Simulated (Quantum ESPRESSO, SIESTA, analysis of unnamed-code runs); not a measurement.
# Where S_As puts its levels in AlAs (F-43m) (SIESTA)

Question: at which Fermi levels does S_As in AlAs (F-43m) change its charge? Model: a cell of 54 host atoms with 1 As taken out and 1 S put in.

Main program and level: SIESTA 5.4.2; SIESTA numerical-orbital DFT, PBEsol, DZP basis, PseudoDojo 0.4.1 potentials converted to PSML; charged supercells in a uniform background, point-charge correction with alignment at far sites.

## (1) Starting point

The cell holds 54 atoms: 27 Al, 26 As and 1 S. Cell: a = 12.091 Å, b = 12.091 Å, c = 12.091 Å, α = 59.9°, β = 59.9°, γ = 59.9°. It derives from AlAs (space group F-43m). Nearest the centre at fractional (0.417, 0.417, 0.417): S28 at 0.00 Å, Al29 at 2.47 Å, Al45 at 2.47 Å, Al33 at 2.47 Å, Al27 at 2.47 Å, As16 at 4.03 Å, As32 at 4.03 Å, As24 at 4.03 Å.

Structure file:

```xyz
54
Lattice="0.0079 8.5500 8.5500 8.5500 0.0079 8.5500 8.5500 8.5500 0.0079" Properties=species:S:1:pos:R:3 pbc="T T T"
Al    0.0004    0.0004    0.0004
As    1.4252    1.4252    1.4252
Al    2.8504    2.8504    0.0030
As    4.2752    4.2752    1.4278
Al    5.7004    5.7004    0.0056
As    7.1252    7.1252    1.4305
Al    2.8504    0.0030    2.8504
As    4.2752    1.4278    4.2752
Al    5.7004    2.8530    2.8530
As    7.1252    4.2778    4.2778
Al    8.5503    5.7030    2.8556
As    9.9752    7.1278    4.2805
Al    5.7004    0.0056    5.7004
As    7.1252    1.4305    7.1252
Al    8.5503    2.8556    5.7030
As    9.9752    4.2805    7.1278
Al   11.4003    5.7056    5.7056
As   12.8252    7.1304    7.1304
Al    0.0030    2.8504    2.8504
As    1.4278    4.2752    4.2752
Al    2.8530    5.7004    2.8530
As    4.2778    7.1252    4.2778
Al    5.7030    8.5503    2.8556
As    7.1278    9.9752    4.2805
Al    2.8530    2.8530    5.7004
As    4.2778    4.2778    7.1252
Al    5.7030    5.7030    5.7030
S     7.1278    7.1278    7.1278
Al    8.5530    8.5530    5.7056
As    9.9778    9.9778    7.1304
Al    5.7030    2.8556    8.5503
As    7.1278    4.2805    9.9752
Al    8.5530    5.7056    8.5530
As    9.9778    7.1304    9.9778
Al   11.4029    8.5556    8.5556
As   12.8278    9.9804    9.9804
Al    0.0056    5.7004    5.7004
As    1.4305    7.1252    7.1252
Al    2.8556    8.5503    5.7030
As    4.2805    9.9752    7.1278
Al    5.7056   11.4003    5.7056
As    7.1304   12.8252    7.1304
Al    2.8556    5.7030    8.5503
As    4.2805    7.1278    9.9752
Al    5.7056    8.5530    8.5530
As    7.1304    9.9778    9.9778
Al    8.5556   11.4029    8.5556
As    9.9804   12.8278    9.9804
Al    5.7056    5.7056   11.4003
As    7.1304    7.1304   12.8252
Al    8.5556    8.5556   11.4029
As    9.9804    9.9804   12.8278
Al   11.4056   11.4056   11.4056
As   12.8304   12.8304   12.8304
```

Screening for the image-charge correction: ε∞ = 10.53, ε0 = 12.59, from a response run on this crystal (DFPT, PBEsol, Quantum ESPRESSO) at that run's own cell.

The cell's shortest repeat is 12.1 Å.

The primitive cell was relaxed at this level beforehand, to 46.23 Å³.

The defect-free supercell was relaxed beforehand, from displaced atoms: they ended at most 0.01 Å from the sites they started about, so the symmetric structure holds.

## (2) Band edges

Levels are counted from the valence top, which comes from the unit cell, dense mesh; the energy of the host comes from the defect-free supercell at the defects' own k-points, so that the host's part of the sampling error cancels.

Contents of host.fdf:

```
SystemName                      AlAs
SystemLabel                     host
NumberOfSpecies                 2
NumberOfAtoms                   2
%block ChemicalSpeciesLabel
  1   13 Al
  2   33 As
%endblock ChemicalSpeciesLabel
LatticeConstant                 1.0 Ang
%block LatticeVectors
     0.002620000     2.849984000     2.849984000
     2.849984000     0.002620000     2.849984000
     2.849984000     2.849984000     0.002620000
%endblock LatticeVectors
AtomicCoordinatesFormat         Fractional
%block AtomicCoordinatesAndAtomicSpecies
     0.000068741     0.000068741     0.000068741  1
     0.249926875     0.249926875     0.249926875  2
%endblock AtomicCoordinatesAndAtomicSpecies
%block kgrid.MonkhorstPack
   10   0   0  0.00
    0  10   0  0.00
    0   0  10  0.00
%endblock kgrid.MonkhorstPack
XC.Functional                   GGA
XC.Authors                      PBEsol
PAO.BasisSize                   DZP
PAO.EnergyShift                 0.005 Ry
Mesh.Cutoff                     300 Ry
OccupationFunction              FD
ElectronicTemperature           0.01 eV
MaxSCFIterations                150
SCF.MustConverge                true
SCF.Mixer.Method                Pulay
SCF.Mixer.Weight                0.2
SCF.Mixer.History               10
SCF.DM.Tolerance                1.0e-4
SCF.H.Tolerance                 1.0e-3 eV
WriteForces                     true
Charge.Mulliken                 end
```

Launch:

```
OMP_NUM_THREADS=1 siesta host.fdf > host.out
```

What it wrote:

```text
Version         : 5.4.2

                           ***********************
                           *  WELCOME TO SIESTA  *
                           ***********************

[...]
reinit: Reading from file host.fdf

reinit: -----------------------------------------------------------------------
reinit: System Name: AlAs
reinit: -----------------------------------------------------------------------
reinit: System Label: host
reinit: -----------------------------------------------------------------------

initatom: Reading input for the pseudopotentials and atomic orbitals ----------
Species number:   1 Atomic number:   13 Label: Al
Species number:   2 Atomic number:   33 Label: As

[... pseudopotential checks and orbital generation ...]

prinput: Basis input

PAO.BasisType split

%block ChemicalSpeciesLabel
    1   13 Al                      # Species index, atomic number, species label
    2   33 As                      # Species index, atomic number, species label
%endblock ChemicalSpeciesLabel

%block PAO.Basis                 # Define Basis set
# WARNING: This information might be incomplete!
[...]
(Free)E + p*V (eV/cell)    -2945.8793
Target enthalpy (eV/cell)    -2945.8670
[...]
siesta: Final energy (eV):
siesta:  Band Struct. =    -477.781106
siesta:       Kinetic =    2094.732736
siesta:       Hartree =    1025.460157
siesta:         Exch. =    -629.533925
siesta:         Corr. =     -39.760155
siesta:   Exch.-corr. =    -669.294080
siesta:  Ion-electron =   -4159.135716
siesta:       Ion-ion =   -1237.630123
siesta:         Total =   -2945.867026
siesta:         Fermi =      -4.866381
[...]
siesta: Stress tensor (static) (eV/Ang**3):
siesta:     0.000267   -0.000277   -0.000277
siesta:    -0.000277    0.000267   -0.000277
siesta:    -0.000277   -0.000277    0.000267
[...]
siesta: Cell volume =         46.233628 Ang**3
[...]
siesta: Pressure (static):
siesta:                Solid            Molecule  Units
siesta:          -0.00000290         -0.00000292  Ry/Bohr**3
siesta:          -0.00026654         -0.00026794  eV/Ang**3
siesta:          -0.42704384         -0.42928928  kBar
[...]
mulliken: Qtot =       18.000

Mulliken Atomic Populations:
Atom #   charge [q] valence [e]  Species
     1    -0.460704    3.460704  Al
     2     0.460704   14.539296  As
 Total    -0.000000

Job completed
```

It took 24 s on 1 MPI rank of Intel Xeon Platinum 8259CL at 2.50GHz (Skylake/Cascade Lake), shared host; peak memory 0.21 GiB.

The gap at this level is 1.52 eV.

Test of the sampling: at one point at (¼, ¼, ¼) the host's energy lies 98 meV an atom above its value on the primitive cell's dense mesh, too far, so all defect runs take a 2×2×2 mesh.

## (3) Relaxing each charge state

Each state starts from the atoms near the defect displaced at random, so that no symmetry of the ideal site is imposed. An odd electron count needs spin polarisation, and the total moment is held fixed to keep the state apart from its neighbours in spin. Charge 0 is shown in full.

Contents of defect.fdf:

```
SystemName                      Al27As26S
SystemLabel                     defect
NumberOfSpecies                 3
NumberOfAtoms                   54
%block ChemicalSpeciesLabel
  1   13 Al
  2   33 As
  3   16 S
%endblock ChemicalSpeciesLabel
LatticeConstant                 1.0 Ang
%block LatticeVectors
     0.007860000     8.549952000     8.549952000
     8.549952000     0.007860000     8.549952000
     8.549952000     8.549952000     0.007860000
%endblock LatticeVectors
AtomicCoordinatesFormat         Fractional
%block AtomicCoordinatesAndAtomicSpecies
     0.000022914     0.000022914     0.000022914  1
     0.083308958     0.083308958     0.083308958  2
     0.000022914     0.000022914     0.333356247  1
     0.083308958     0.083308958     0.416642292  2
     0.000022914     0.000022914     0.666689580  1
     0.083308958     0.083308958     0.749975625  2
     0.000022914     0.333356247     0.000022914  1
     0.083308958     0.416642292     0.083308958  2
     0.000022914     0.333356247     0.333356247  1
     0.083671319     0.417769767     0.411915477  2
     0.000022914     0.333356247     0.666689580  1
     0.085974206     0.418292054     0.750560253  2
     0.000022914     0.666689580     0.000022914  1
     0.083308958     0.749975625     0.083308958  2
     0.000022914     0.666689580     0.333356247  1
     0.085025212     0.746209647     0.414930278  2
     0.000022914     0.666689580     0.666689580  1
     0.083308958     0.749975625     0.749975625  2
     0.333356247     0.000022914     0.000022914  1
     0.416642292     0.083308958     0.083308958  2
     0.333356247     0.000022914     0.333356247  1
     0.411579970     0.084995713     0.418535426  2
     0.333356247     0.000022914     0.666689580  1
     0.412114052     0.083798901     0.750364753  2
     0.333356247     0.333356247     0.000022914  1
     0.421532791     0.413766254     0.082157571  2
     0.332129391     0.331121626     0.338385715  1
     0.417717051     0.417530016     0.411764784  3
     0.334593326     0.334138794     0.669552229  1
     0.417298461     0.414755951     0.746753823  2
     0.333356247     0.666689580     0.000022914  1
     0.419694927     0.752727236     0.080899216  2
     0.332162213     0.666971112     0.337830823  1
     0.419373710     0.753025948     0.413133560  2
     0.333356247     0.666689580     0.666689580  1
     0.416642292     0.749975625     0.749975625  2
     0.666689580     0.000022914     0.000022914  1
     0.749975625     0.083308958     0.083308958  2
     0.666689580     0.000022914     0.333356247  1
     0.745553009     0.086967423     0.417740479  2
     0.666689580     0.000022914     0.666689580  1
     0.749975625     0.083308958     0.749975625  2
     0.666689580     0.333356247     0.000022914  1
     0.747618689     0.421657928     0.081908999  2
     0.667720161     0.329153222     0.337233796  1
     0.747859331     0.418839726     0.413072814  2
     0.666689580     0.333356247     0.666689580  1
     0.749975625     0.416642292     0.749975625  2
     0.666689580     0.666689580     0.000022914  1
     0.749975625     0.749975625     0.083308958  2
     0.666689580     0.666689580     0.333356247  1
     0.749975625     0.749975625     0.416642292  2
     0.666689580     0.666689580     0.666689580  1
     0.749975625     0.749975625     0.749975625  2
%endblock AtomicCoordinatesAndAtomicSpecies
%block kgrid.MonkhorstPack
    2   0   0  0.50
    0   2   0  0.50
    0   0   2  0.50
%endblock kgrid.MonkhorstPack
XC.Functional                   GGA
XC.Authors                      PBEsol
PAO.BasisSize                   DZP
PAO.EnergyShift                 0.005 Ry
Mesh.Cutoff                     300 Ry
Spin                            polarized
%block DM.InitSpin
    27   0.200
    28   0.200
    29   0.200
    33   0.200
    45   0.200
%endblock DM.InitSpin
Spin.Fix                        true
Spin.Total                      1.0
OccupationFunction              FD
ElectronicTemperature           0.01 eV
MaxSCFIterations                150
SCF.MustConverge                true
SCF.Mixer.Method                Pulay
SCF.Mixer.Weight                0.1
SCF.Mixer.History               10
SCF.DM.Tolerance                3.0e-4
SCF.H.Tolerance                 3.0e-3 eV
WriteForces                     true
Charge.Mulliken                 end
SaveRho                         true
SaveElectrostaticPotential      true
Charge.Hirshfeld                end
Charge.Voronoi                  end
MD.TypeOfRun                    Broyden
MD.Steps                        90
MD.MaxForceTol                  0.04 eV/Ang
MD.MaxDispl                     0.15 Ang
WriteCoorStep                   true
AtomCoorFormatOut               Fractional
```

Launch:

```
OMP_NUM_THREADS=1 siesta defect.fdf > defect.out
```

What it wrote:

```text
Version         : 5.4.2

                           ***********************
                           *  WELCOME TO SIESTA  *
                           ***********************

[...]
reinit: Reading from file defect.fdf

reinit: -----------------------------------------------------------------------
reinit: System Name: Al27As26S
reinit: -----------------------------------------------------------------------
reinit: System Label: defect
reinit: -----------------------------------------------------------------------

[...]
initatom: Reading input for the pseudopotentials and atomic orbitals ----------
Species number:   1 Atomic number:   13 Label: Al
Species number:   2 Atomic number:   33 Label: As
Species number:   3 Atomic number:   16 Label: S

[... pseudopotential checks and orbital generation ...]

prinput: Basis input

PAO.BasisType split

%block ChemicalSpeciesLabel
    1   13 Al                      # Species index, atomic number, species label
    2   33 As                      # Species index, atomic number, species label
    3   16 S                       # Species index, atomic number, species label
%endblock ChemicalSpeciesLabel

%block PAO.Basis                 # Define Basis set
# WARNING: This information might be incomplete!
Al                    2                    # Species label, number of l-shells
 n=3   0   2                         # n, l, Nzeta
   6.641      4.635
   1.000      1.000
 n=3   1   2 P   1                   # n, l, Nzeta, Polarization, NzetaPol
   8.738      6.223
[...]
As                    4                    # Species label, number of l-shells
 n=4   0   2                         # n, l, Nzeta
[...]
n=4   1   2                         # n, l, Nzeta
[...]
n=3   2   1                         # n, l, Nzeta
   2.743
   1.000
 n=4   2   1                         # n, l, Nzeta
   6.885
   1.000
S                     2                    # Species label, number of l-shells
 n=3   0   2                         # n, l, Nzeta
[...]
n=3   1   2 P   1                   # n, l, Nzeta, Polarization, NzetaPol
[...]
%endblock PAO.Basis

prinput: ----------------------------------------------------------------------

coor:   Atomic-coordinates input format  =     Fractional

[...]
siesta: System type = bulk

initatomlists: Number of atoms, orbitals, and projectors:     54   832   972

[... echo of the settings ...]

siesta: k-grid: Number of k-points = 4
siesta: k-points from Monkhorst-Pack grid
siesta: k-cutoff (effective) =    12.080 Ang
siesta: k-point supercell and displacements
siesta: k-grid:     2     0     0      0.500
siesta: k-grid:     0     2     0      0.500
siesta: k-grid:     0     0     2      0.500

diag: Algorithm                                     = D&C
diag: Absolute tolerance                            =  0.100E-15
[...]
scf:    5   -76955.674582   -76955.674576   -76955.674577  0.000038 -3.512181 -5.230117  0.001166
     spin moment: {S} , |S| = {        0.0        0.0    1.00000 }     1.00000

SCF Convergence by DM+H criterion
[...]
SCF cycle converged after 5 iterations

[...]
siesta: E_KS(eV) =           -76955.6746

siesta: Atomic forces (eV/Ang):
     1   -0.000166   -0.005554   -0.000033
     2   -0.003638   -0.002896   -0.005435
     3    0.002656   -0.012962    0.005161
[...]
53   -0.002403   -0.000572    0.005530
    54   -0.000771    0.008261   -0.006811
   Tot   -0.006974    0.006584   -0.017611
   Max    0.039108
   Res    0.011553    sqrt( Sum f_i^2 / 3N )
   Max    0.039108    constrained

Stress tensor Voigt[x,y,z,yz,xz,xy] (kbar):        4.08        4.09        4.08        1.38        1.34        1.41
[...]
outcoor: Relaxed atomic coordinates (fractional):
   -0.00001236   -0.00010832    0.00002162   1       1  Al
    0.08268682    0.08346713    0.08360897   2       2  As
   -0.00017426   -0.00015448    0.33327381   1       3  Al
    0.08254520    0.08308239    0.41701821   2       4  As
   -0.00019082   -0.00006527    0.66697796   1       5  Al
    0.08255742    0.08389473    0.75012353   2       6  As
[...]
0.41694014    0.41709200    0.41605122   3      28  S
[...]
0.66771462    0.66758058    0.33221430   1      51  Al
    0.74974231    0.75038811    0.41690162   2      52  As
    0.66660326    0.66656839    0.66677502   1      53  Al
    0.74998030    0.75026120    0.74953664   2      54  As

[...]
siesta: Final energy (eV):
siesta:  Band Struct. =  -12519.022999
siesta:       Kinetic =   54588.324034
siesta:       Hartree =   26996.816803
[...]
siesta:         Exch. =  -16467.918091
siesta:         Corr. =   -1046.311708
[...]
siesta:   Exch.-corr. =  -17514.229798
siesta:  Ion-electron = -108920.434589
siesta:       Ion-ion =  -32106.151026
[...]
siesta:         Total =  -76955.674576
siesta:      Fermi_up =      -3.512181
siesta:      Fermi_dn =      -5.230117

siesta: Stress tensor (static) (eV/Ang**3):
siesta:     0.002546    0.000880    0.000836
siesta:     0.000880    0.002555    0.000864
siesta:     0.000836    0.000864    0.002548

siesta: Cell volume =       1248.307959 Ang**3

siesta: Pressure (static):
siesta:                Solid            Molecule  Units
siesta:          -0.00002777         -0.00003078  Ry/Bohr**3
siesta:          -0.00254988         -0.00282611  eV/Ang**3
siesta:          -4.08535226         -4.52792506  kBar

[...]
mulliken: Qtot =      239.000

[...]
mulliken: Qtot =      238.000

Mulliken Atomic Populations:
Atom #   charge [q] valence [e]      Sz [e]  Species
     1    -0.460365    3.460365    0.018886  Al
     2     0.471333   14.528667    0.004654  As
     3    -0.448846    3.448846    0.038693  Al
     4     0.472458   14.527542    0.004837  As
     5    -0.460823    3.460823    0.018069  Al
     6     0.467069   14.532931    0.002923  As
[...]
28     0.124632    5.875368    0.009806  S
[...]
51    -0.464510    3.464510    0.020503  Al
    52     0.466201   14.533799    0.003722  As
    53    -0.463018    3.463018    0.018592  Al
    54     0.465871   14.534129    0.003930  As
 Total    -0.000000                1.000000

[...]
Job completed
```

The job ended after 47 min (1 MPI rank; peak memory 1.5 GiB).

The steps and moves of this run count from the displaced start.

Step by step:

| step | energy less that of the first step (eV) | largest force (eV/Å) |
| --- | --- | --- |
| 0 | 0.0000 | 0.8211 |
| 1 | -0.1432 | 0.5375 |
| 2 | -0.2641 | 0.1510 |
| 3 | -0.2702 | 0.1016 |
| 4 | -0.2752 | 0.0395 |

The atoms that moved most (Å):

| atom | dx | dy | dz | length |
| --- | --- | --- | --- | --- |
| As10 | 0.035 | 0.038 | -0.007 | 0.052 |
| As32 | -0.002 | 0.007 | -0.051 | 0.052 |
| Al27 | -0.026 | -0.038 | 0.021 | 0.050 |
| Al45 | -0.011 | -0.042 | 0.024 | 0.050 |
| Al29 | -0.032 | -0.032 | -0.019 | 0.049 |
| Al33 | -0.030 | -0.032 | 0.021 | 0.048 |
| As22 | -0.016 | 0.032 | 0.029 | 0.046 |
| As34 | 0.001 | 0.016 | -0.043 | 0.046 |

Neighbours of S28 at the end:

| atom | distance (Å) |
| --- | --- |
| Al45 | 2.470 |
| Al29 | 2.474 |
| Al33 | 2.478 |
| Al27 | 2.479 |
| As44 | 4.009 |
| As26 | 4.009 |
| As16 | 4.009 |
| As46 | 4.010 |
| As32 | 4.011 |
| As40 | 4.013 |
| As12 | 4.019 |
| As30 | 4.020 |
| As24 | 4.023 |
| As22 | 4.024 |
| As10 | 4.029 |
| As34 | 4.030 |

(Continued in part 2 of 2.)

[Logs are printed without paths, hosts, clocks, repeated set-up lines and the standing remarks that a program may print on its own settings, such as how far it seeks lower states.]

[Hosts, paths, dates, database ids (printed as entryN), source tags and the programs' standing remarks are cut or masked in the printed files.]

[For some hosts the program warned that the k-mesh of the response run may be too coarse for force constants and the static dielectric constant; such warnings are not shown here.]

[Charge tables in the logs are Mulliken or Hirshfeld populations, whose sizes and signs can differ; where basis functions stand at a vacancy, SIESTA counts their charge against the missing atom's valence.]

[In relaxation paths of CP2K, step 0 can be the structure after the first move, since the trajectory file begins there, and the last row can be the final structure solved once more.]

[This study's Quantum ESPRESSO runs used version 7.5.]
